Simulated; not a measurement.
# SbAs (model structure): what the settings do to the optical spectrum, part 2 of 2

Settings are changed, step by step, from a base run on SbAs (model structure). The cell was made here by substitution or stacking, whether or not such a phase is known.

DFT, PBE, plane-wave PAW, default files, scalar-relativistic, independent-particle optical response without local fields.

So far. Step 5 (Biaxial strain, x -4.0 %, y -4.0 %): The static polarisability goes from 5.48 to 5.52 Å, the least direct gap goes from 1.74 to 2.08 eV, the onset goes from 1.74 to 2.08 eV and the strongest peak goes from 3.36 to 3.31 eV, at about the same cost.

## Step 7: Sum at the mesh points, 14×14×1

Without k·p interpolation the sum runs over the mesh points alone, as most programs do it; it is cheaper and noisier.

File input.yaml:

```yaml
crystal:
  lattice:
    - [3.8680899683, 0.0, 0.0]
    - [1.9340449841, 3.3498641767, 0.0]
    - [0.0, 0.0, 26.6317184408]
  atoms:
    - { symbol: Sb, position: [0.0, 0.0, 0.3579373131] }
    - { symbol: As, position: [0.3333333333, 0.3333333333, 0.3013329244] }
  periodic: [true, true, false]
kpoints:
  mp_grid: { grid: [8, 8, 1] }
scf:
  occupations: { method: fixed }
hamiltonian:
  xc: pbe
  pseudopotentials: { kind: paw }
output:
  optics:
    e_range: [0, 20]
    de: 0.05
    sigma: 0.1
    nscf_kmesh: { grid: [14, 14, 1] }
    kdotp_interpolation: "off"
    bands: { spectra_wanted_up_to: 20 }
```

On the command line:

```sh
$ dft run input.yaml --threads 4 --pin off --max-ram 8192MiB --backend cpu --events-out ev --progress --plain --runs-dir out
```

Numbers of over 12 decimals in the logs are rounded to 6 here.

Output:

```text
[...]
Crystal: 2 atoms, lattice volume = 345.083 Å³
Basis set: ecut = 420 eV, 6809 PW (Γ)
Bands: 19, of which v1, the nominal top of the filled ones, is band 15 counted from 1 (14 counted from 0)
[...]
k-points: 10 of 64 (time reversal used)
[...]
SCF 1 converged in 10 iterations: F = -11340.534424 eV  dr2 = 6.82e-12
[...]
SCF converged after 10 iterations
Free energy (F): -11340.534424 eV
[...]
Fermi energy:    -5.162244 eV
[...]
(head of the table of spectra)
# eps_inf(xx yy zz) = 3.615895 3.615895 2.094903
# eps_inf_bands = all
# eps_inf_summed_bands(xx yy zz) = 3.606004 3.606004 2.084979
# eps_inf_completed(xx yy zz) = 3.615895 3.615895 2.094903
# k_sum = mesh_points (output.optics.kdotp_interpolation: off)
# eps_inf_relative_error = 0.0148
# f_sum_n_eff(xx yy zz) = 15.534966 15.534966 15.484354 of n_electrons = 30.000000
# f_sum_n_eff_momentum_only(xx yy zz) = 10.809416 10.809416 10.743462
# n_bands = 111
# n_bands_set_by = photon_energy
# valid_up_to_ev = 26.842812
# evaluated_top_ev = 64.900000
# all_electron_strengths = true
# band_completion = completed
# lanczos_steps = 4
# wanted_up_to_ev = 20.000000
```

The job ended after 21 s (4 threads of Intel Xeon Platinum 8488C (Sapphire Rapids), shared host; peak memory 1.4 GiB).

Read-outs, printed or worked out from the files:

| Property | Result |
| --- | --- |
| static polarisability along x | 5.544 Å |
| least direct gap on the mesh | 1.738 eV |
| bands summed | 111 |
| spectra valid up to | 26.84 eV |
| electrons in the f-sum | 15.53 |

The sum runs over mesh points 0.13 Å⁻¹ apart with no interpolation, so peaks are partly noise of the mesh and static values carry its error.

The absorbance of the free sheet has structure finer than the step of the table below, so its rows give means over 0.5 eV, whole bins alone (the curve runs from 0 to 20 eV). Peaks (eV: height): base run 2.70: 22.5, 3.35: 24.2, 4.25: 14.9; sum at the mesh points, 14×14×1 1.75: 4.68, 2.35: 16.9, 2.70: 22.3, 3.30: 28.3, 4.90: 15.6, 5.35: 13.2, 7.65: 5.60.

The runs together. The absorbance of the free sheet by photon energy; means over each step:

```
photon energy (eV)  base run (%)  sum at the mesh points, 14×14×1 (%)
               1.0             0                                    0
               1.5         0.189                                0.925
               2.0          4.40                                 2.58
               2.5          12.2                                 14.3
               3.0          17.0                                 15.5
               3.5          19.0                                 18.8
               4.0          11.8                                 12.6
               4.5          12.2                                 11.6
               5.0          11.5                                 11.1
               5.5          6.98                                 7.56
               6.0          3.64                                 3.59
               6.5          3.29                                 3.25
               7.0          4.31                                 4.36
               7.5          4.92                                 4.95
               8.0          3.58                                 3.54
               8.5          2.90                                 2.84
               9.0          3.19                                 3.26
               9.5          3.89                                 3.98
              10.0          3.29                                 3.39
              10.5          2.89                                 2.53
              11.0          2.41                                 2.64
              11.5          1.87                                 1.82
              12.0          1.60                                 1.54
              12.5          1.43                                 1.39
              13.0          1.25                                 1.29
              13.5          1.32                                 1.35
              14.0          1.44                                 1.50
              14.5          1.46                                 1.32
              15.0          1.22                                 1.28
              15.5          1.15                                 1.15
              16.0         0.821                                0.776
              16.5         0.595                                0.588
              17.0         0.579                                0.651
              17.5         0.566                                0.526
              18.0         0.460                                0.468
              18.5         0.454                                0.431
              19.0         0.447                                0.423
              19.5         0.443                                0.481
```

The static polarisability goes from 5.48 to 5.54 Å and the least direct gap stays at 1.74 eV, in 48 % of the base run's time.

## Step 8: Uniaxial strain, x -4.0 %

input.yaml, the sections that differ from step 7:

```yaml
crystal:
  lattice:
    - [3.7133663696, 0.0, 0.0]
    - [1.8566831848, 3.3498641767, 0.0]
    - [0.0, 0.0, 26.6317184408]
  atoms:
    - { symbol: Sb, position: [0.0, 0.0, 0.3579373131] }
    - { symbol: As, position: [0.3333333333, 0.3333333333, 0.3013329244] }
  periodic: [true, true, false]
output:
  optics:
    e_range: [0, 20]
    de: 0.05
    sigma: 0.1
    nscf_kmesh: { grid: [14, 14, 1] }
    bands: { spectra_wanted_up_to: 20 }
# kpoints, scf, hamiltonian: as in step 7
```

Output:

```text
[...]
Crystal: 2 atoms, lattice volume = 331.279 Å³
Basis set: ecut = 420 eV, 6541 PW (Γ)
Bands: 19, of which v1, the nominal top of the filled ones, is band 15 counted from 1 (14 counted from 0)
[...]
k-points: 21 of 64 (time reversal used)
[...]
SCF 1 converged in 10 iterations: F = -11340.500000 eV  dr2 = 5.81e-12
[...]
SCF converged after 10 iterations
Free energy (F): -11340.500000 eV
[...]
Fermi energy:    -4.900438 eV
[...]
(head of the table of spectra)
# eps_inf(xx yy zz) = 3.549382 3.669540 2.099687
# eps_inf_bands = all
# eps_inf_summed_bands(xx yy zz) = 3.539361 3.659502 2.089617
# eps_inf_completed(xx yy zz) = 3.549382 3.669540 2.099687
# k_sum = mesh_cells
# eps2_relative_error = 0.0007
# eps_inf_relative_error = 0.0039
# f_sum_n_eff(xx yy zz) = 15.721649 15.707267 15.666798 of n_electrons = 30.000000
# f_sum_n_eff_momentum_only(xx yy zz) = 10.805267 10.820491 10.765601
# n_bands = 110
# n_bands_set_by = photon_energy
# valid_up_to_ev = 26.827102
# evaluated_top_ev = 65.850000
# all_electron_strengths = true
# band_completion = completed
# lanczos_steps = 4
# wanted_up_to_ev = 20.000000
# change_inside_cells = 0.0003 (estimated)
```

Run time: 80 s. Hardware: 4 threads; peak memory 2.1 GiB; 5.2 min of CPU time.

Numbers from this step:

- static polarisability along x: 5.403 Å
- onset (0.5 % absorbance, or the direct gap if higher): 1.712 eV
- strongest absorbance peak: 3.329 eV
- peak absorbance: 24.14 %
- least direct gap on the mesh: 1.712 eV
- bands summed: 110
- spectra valid up to: 26.83 eV
- electrons in the f-sum: 15.72

The atoms keep their fractional positions in the strained cell; they aren't relaxed.

The static polarisability goes from 5.48 to 5.40 Å, the least direct gap goes from 1.74 to 1.71 eV, the onset goes from 1.74 to 1.71 eV and the strongest peak goes from 3.36 to 3.33 eV, at 1.8 times the base run's time.

## Step 9: Runs side by side

Missteps, static runs and runs along another axis are left out of this table.

Times are for 4 threads of Intel Xeon Platinum 8488C (Sapphire Rapids), shared host. The runs compared:

```csv
no.,run,least direct gap on the mesh (eV),static polarisability along x (Å),time,memory (GiB)
1,spectrum,1.738,5.476,44 s,1.6
2,"biaxial strain, x -4.0 %, y -4.0 %",2.085,5.520,40 s,1.5
3,"sum at the mesh points, 14×14×1 (k not converged)",1.738,5.544,21 s,1.4
4,"uniaxial strain, x -4.0 %",1.712,5.403,80 s,2.1
```

## Step 10: Summary of results

* static polarisability along x: 5.48 Å
* onset (0.5 % absorbance, or the direct gap if higher): 1.74 eV
* strongest absorbance peak: 3.36 eV
* peak absorbance: 24.2 %

In words: The static polarisability, missteps apart, moves most in “uniaxial strain, x -4.0 %” (-1 %) and “sum at the mesh points, 14×14×1” (+1 %). It changes by under 1 % in “biaxial strain, x -4.0 %, y -4.0 %”. Lines 0.1 eV wide carry a tail of absorption under the direct gap, past the threshold already at 1.67 eV. Across the runs of step 9 the least direct gap on the mesh runs from 1.71 eV (uniaxial strain, x -4.0 %) to 2.08 eV (biaxial strain, x -4.0 %, y -4.0 %), while the wall time spans a factor of 3.8. Excitons and phonon-assisted transitions are missing, and so are local fields; PBE gaps are as a rule too small, which pulls the onset down and the polarisability up. In the base run ε includes the program's bounded estimate of what the bands above those summed add. Spin-orbit coupling is left out although heavy atoms are present. In the base run the cell is 26.6 Å high, and the in-plane polarisability is (ε − 1) times that height over 4π; a run in another cell uses its own height. Besides steps told in other documents, this task had 1 step that the program refused or didn't finish; those not told in a step above aren't shown.

[Logs are printed without paths, hosts, clocks, repeated set-up lines and the standing remarks that a program may print on its own settings, such as how far it seeks lower states.]

[Hosts, paths, dates, database ids (printed as entryN), source tags and the programs' standing remarks are cut or masked in the printed files.]
